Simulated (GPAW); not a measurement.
## PbO2 (Plattnerite): convergence and level of theory in optics

How far do the settings move the optical read-outs of PbO2 (Plattnerite)?

Method: DFT, PBE, plane-wave PAW (GPAW data sets), scalar-relativistic, RPA, optical limit, in GPAW 26.7.0.

Report form: the programs' logs are mostly left out.

## (1) The starting structure

The structure is tetragonal, space group P4_2/mnm (No. 136). The conventional cell has a = 4.958 Å, b = 4.958 Å, c = 3.388 Å, α = 90.00°, β = 90.00°, γ = 90.00°. Nearest to Pb lie 6 O at 2.15 to 2.17 Å. Nearest to O lie 3 Pb at 2.15 to 2.17 Å. Farther neighbours and most contacts between anions are not listed.

As a file:

```xyz
6
Lattice="4.9577 0.0000 0.0000 0.0000 4.9577 0.0000 0.0000 0.0000 3.3879" Properties=species:S:1:pos:R:3 pbc="T T T"
Pb    2.4788    2.4788    1.6940
Pb    0.0000    0.0000    0.0000
O     4.0019    0.9558    1.6940
O     3.4347    3.4347    0.0000
O     0.9558    4.0019    1.6940
O     1.5230    1.5230    0.0000
```

## (2) Bands for the response

At the fixed density, many empty bands are solved on the mesh of the response, since the spectrum sums over them.

This step: DFT, PBE, plane-wave PAW (GPAW data sets), scalar-relativistic, bands at fixed density (GPAW 26.7.0).

Contents of nscf.py:

```python
from ase.dft.bandgap import bandgap
from gpaw import GPAW, FermiDirac

calc = GPAW('gs.gpw').fixed_density(kpts={'size': (8, 8, 10), 'gamma': True}, nbands=61, convergence={'bands': 55},
                                    occupations=FermiDirac(0.05), txt='nscf.txt')
print('gap (eV)', bandgap(calc, output=None)[0])
print('direct gap (eV)', bandgap(calc, direct=True, output=None)[0])
print('top band over the Fermi level (eV)', min(calc.get_eigenvalues(kpt=k)[54] for k in range(len(calc.get_ibz_k_points()))) - calc.get_fermi_level())
calc.write('full.gpw', mode='all')
```

Command:

```bash
$ OMP_NUM_THREADS=1 python nscf.py
```

The job ended after 4.1 min (1 thread of Arm Neoverse V2, shared host; peak memory 0.39 GiB).

## (3) Dielectric function, RPA

Local fields let the induced charge screen the field inside the cell, which as a rule lowers ε, most along directions where the density is uneven.

This step: DFT, PBE, plane-wave PAW (GPAW data sets), scalar-relativistic, RPA, optical limit (GPAW 26.7.0).

Contents of df.py:

```python
from gpaw.response.df import DielectricFunction

df = DielectricFunction('full.gpw', frequencies={'type': 'nonlinear', 'domega0': 0.03, 'omega2': 8},
                        ecut=80,
                        eta=0.1,
                        nbands=55,
                        rate=0.1,
                        txt='df.txt')
for direction in ['x', 'z']:
    df.get_dielectric_function(xc='RPA', direction=direction, filename=f'df_{direction}.csv')
```

Command:

```bash
$ OMP_NUM_THREADS=1 python df.py
```

It took 51 s on 1 thread; peak memory 0.68 GiB.

The Im ε has structure finer than the step of the table below, so its rows give means over 1 eV, whole bins alone (the curve runs from 0.305 to 25.0 eV). Peaks (eV: height): E ∥ x 0.8: 4.72, 1.9: 3.24, 4.2: 6.20, 7.8: 4.76, 13.8: 2.74; E ∥ z 0.9: 3.49, 1.6: 3.97, 2.2: 4.41, 3.1: 4.42, 4.2: 5.21, 5.5: 5.61, 7.6: 9.94.

Sum at mesh points, not converged in k. Table of Im ε by photon energy; means over each step:

| photon energy (eV) | E ∥ x | E ∥ z |
| --- | --- | --- |
| 1 | 3.17 | 2.97 |
| 2 | 2.96 | 3.46 |
| 3 | 2.56 | 3.69 |
| 4 | 5.24 | 4.67 |
| 5 | 3.97 | 4.45 |
| 6 | 2.74 | 3.80 |
| 7 | 2.93 | 6.91 |
| 8 | 4.03 | 6.40 |
| 9 | 2.78 | 3.52 |
| 10 | 2.20 | 1.94 |
| 11 | 1.94 | 1.84 |
| 12 | 1.83 | 2.40 |
| 13 | 2.40 | 1.74 |
| 14 | 2.36 | 1.67 |
| 15 | 1.86 | 1.57 |
| 16 | 1.52 | 1.63 |
| 17 | 1.19 | 1.32 |
| 18 | 0.978 | 0.968 |
| 19 | 0.893 | 0.771 |
| 20 | 0.776 | 0.563 |
| 21 | 0.713 | 0.621 |
| 22 | 0.855 | 0.743 |
| 23 | 0.884 | 0.760 |
| 24 | 0.723 | 0.595 |

## (4) Carrier damping, 0.01 eV

The carriers' scattering rate is a typed number in the Drude term.

df.py, as its differences from that of step 3:

```diff
@@ -6,5 +6,5 @@
                         nbands=55,
-                        rate=0.1,
+                        rate=0.01,
                         txt='df.txt')
-for direction in ['x', 'z']:
+for direction in ['x']:
     df.get_dielectric_function(xc='RPA', direction=direction, filename=f'df_{direction}.csv')
```

Command:

```bash
$ OMP_NUM_THREADS=1 python df.py
```

Run time: 48 s. Hardware: 1 thread; peak memory 0.68 GiB.

The Im ε has structure finer than the step of the table below, so its rows give means over 1 eV, whole bins alone (the curve runs from 0.305 to 25.0 eV). Peaks (eV: height): base run 0.8: 4.72, 1.9: 3.24, 4.2: 6.20, 7.8: 4.76, 13.8: 2.74; carrier damping, 0.01 eV 0.8: 4.56, 1.9: 3.23, 4.2: 6.20, 7.8: 4.76, 13.8: 2.74.

The runs together. The Im ε by photon energy; means over each step:

| photon energy (eV) | base run | carrier damping, 0.01 eV |
| --- | --- | --- |
| 1 | 3.17 | 3.00 |
| 2 | 2.96 | 2.95 |
| 3 | 2.56 | 2.56 |
| 4 | 5.24 | 5.24 |
| 5 | 3.97 | 3.97 |
| 6 | 2.74 | 2.74 |
| 7 | 2.93 | 2.93 |
| 8 | 4.03 | 4.03 |
| 9 | 2.78 | 2.78 |
| 10 | 2.20 | 2.20 |
| 11 | 1.94 | 1.94 |
| 12 | 1.83 | 1.83 |
| 13 | 2.40 | 2.40 |
| 14 | 2.36 | 2.36 |
| 15 | 1.86 | 1.86 |
| 16 | 1.52 | 1.52 |
| 17 | 1.19 | 1.19 |
| 18 | 0.978 | 0.978 |
| 19 | 0.893 | 0.893 |
| 20 | 0.776 | 0.776 |
| 21 | 0.713 | 0.713 |
| 22 | 0.855 | 0.855 |
| 23 | 0.884 | 0.884 |
| 24 | 0.723 | 0.723 |

## (5) Broadening, 0.3 eV

Only the lines' width or shape changes, not the transitions.

df.py, as its differences from that of step 4:

```diff
@@ -4,5 +4,5 @@
                         ecut=80,
-                        eta=0.1,
+                        eta=0.3,
                         nbands=55,
-                        rate=0.01,
+                        rate=0.1,
                         txt='df.txt')
```

Command:

```bash
$ OMP_NUM_THREADS=1 python df.py
```

Elapsed: 47 s, on 1 thread; peak memory 0.68 GiB.

The Im ε has structure finer than the step of the table below, so its rows give means over 1 eV, whole bins alone (the curve runs from 0.305 to 25.0 eV). Peaks (eV: height): base run 0.8: 4.72, 1.9: 3.24, 4.2: 6.20, 7.8: 4.76, 13.8: 2.74; broadening, 0.3 eV 4.3: 5.15, 7.8: 3.90, 13.7: 2.40.

The runs together. The Im ε by photon energy; means over each step:

| photon energy (eV) | base run | broadening, 0.3 eV |
| --- | --- | --- |
| 1 | 3.17 | 2.70 |
| 2 | 2.96 | 2.71 |
| 3 | 2.56 | 2.77 |
| 4 | 5.24 | 4.62 |
| 5 | 3.97 | 3.84 |
| 6 | 2.74 | 2.80 |
| 7 | 2.93 | 3.00 |
| 8 | 4.03 | 3.67 |
| 9 | 2.78 | 2.77 |
| 10 | 2.20 | 2.20 |
| 11 | 1.94 | 1.97 |
| 12 | 1.83 | 1.90 |
| 13 | 2.40 | 2.28 |
| 14 | 2.36 | 2.24 |
| 15 | 1.86 | 1.84 |
| 16 | 1.52 | 1.52 |
| 17 | 1.19 | 1.22 |
| 18 | 0.978 | 1.00 |
| 19 | 0.893 | 0.897 |
| 20 | 0.776 | 0.792 |
| 21 | 0.713 | 0.749 |
| 22 | 0.855 | 0.842 |
| 23 | 0.884 | 0.853 |
| 24 | 0.723 | 0.732 |

## (6) ALDA kernel

ALDA on top of RPA lets exchange and correlation respond too.

This step: DFT, PBE, plane-wave PAW (GPAW data sets), scalar-relativistic, linear-response TDDFT with the ALDA kernel, optical limit (GPAW 26.7.0).

Contents of df.py:

```python
from gpaw.response.df import DielectricFunction

df = DielectricFunction('full.gpw', frequencies={'type': 'nonlinear', 'domega0': 0.03, 'omega2': 8},
                        ecut=80,
                        eta=0.1,
                        nbands=55,
                        rate=0.1,
                        txt='df.txt')
for direction in ['x']:
    df.get_dielectric_function(xc='ALDA', direction=direction, filename=f'df_{direction}.csv')
```

Command:

```bash
$ OMP_NUM_THREADS=1 python df.py
```

Wall time 57 s (1 thread); peak memory 1.8 GiB.

The Im ε has structure finer than the step of the table below, so its rows give means over 1 eV, whole bins alone (the curve runs from 0.305 to 25.0 eV). Peaks (eV: height): base run 0.8: 4.72, 1.9: 3.24, 4.2: 6.20, 7.8: 4.76, 13.8: 2.74; ALDA kernel 0.8: 4.84, 1.9: 3.29, 4.2: 6.30, 7.8: 4.86, 13.8: 2.80.

The runs together. Table of Im ε by photon energy; means over each step:

| photon energy (eV) | base run | ALDA kernel |
| --- | --- | --- |
| 1 | 3.17 | 3.24 |
| 2 | 2.96 | 3.03 |
| 3 | 2.56 | 2.64 |
| 4 | 5.24 | 5.39 |
| 5 | 3.97 | 4.09 |
| 6 | 2.74 | 2.87 |
| 7 | 2.93 | 3.11 |
| 8 | 4.03 | 4.12 |
| 9 | 2.78 | 2.75 |
| 10 | 2.20 | 2.18 |
| 11 | 1.94 | 1.96 |
| 12 | 1.83 | 1.90 |
| 13 | 2.40 | 2.53 |
| 14 | 2.36 | 2.41 |
| 15 | 1.86 | 1.95 |
| 16 | 1.52 | 1.58 |
| 17 | 1.19 | 1.22 |
| 18 | 0.978 | 1.01 |
| 19 | 0.893 | 0.920 |
| 20 | 0.776 | 0.794 |
| 21 | 0.713 | 0.737 |
| 22 | 0.855 | 0.893 |
| 23 | 0.884 | 0.895 |
| 24 | 0.723 | 0.703 |

## (7) Outcome

What this shows: The carriers' damping of 0.1 eV is typed, not computed; it shapes the response at the lowest energies. Spin-orbit coupling is left out although heavy atoms are present. The curves end at 25 eV, about where the summed bands run out. In this version of GPAW the matrix elements of the optical limit are incomplete, which can lower ε − 1 by up to a tenth where first-row anions or d states rule, and shift it by more in d metals. GPAW's carrier term has the form −ωp²/(ω + i·rate)², which damps like twice the rate and fails at low energy, so the curves leave the lowest energies out. In the base run the sum runs over mesh points 0.19 Å⁻¹ apart with no interpolation, so peaks are partly noise of the mesh, and the Drude plasma energy, a sum over the Fermi surface, isn't converged.

[Machine, clock and banner lines and Python warnings are left out of the logs.]

[Logs are printed without paths, hosts, clocks, repeated set-up lines and the standing remarks that a program may print on its own settings, such as how far it seeks lower states.]

[Hosts, paths, dates, database ids (printed as entryN), source tags and the programs' standing remarks are cut or masked in the printed files.]
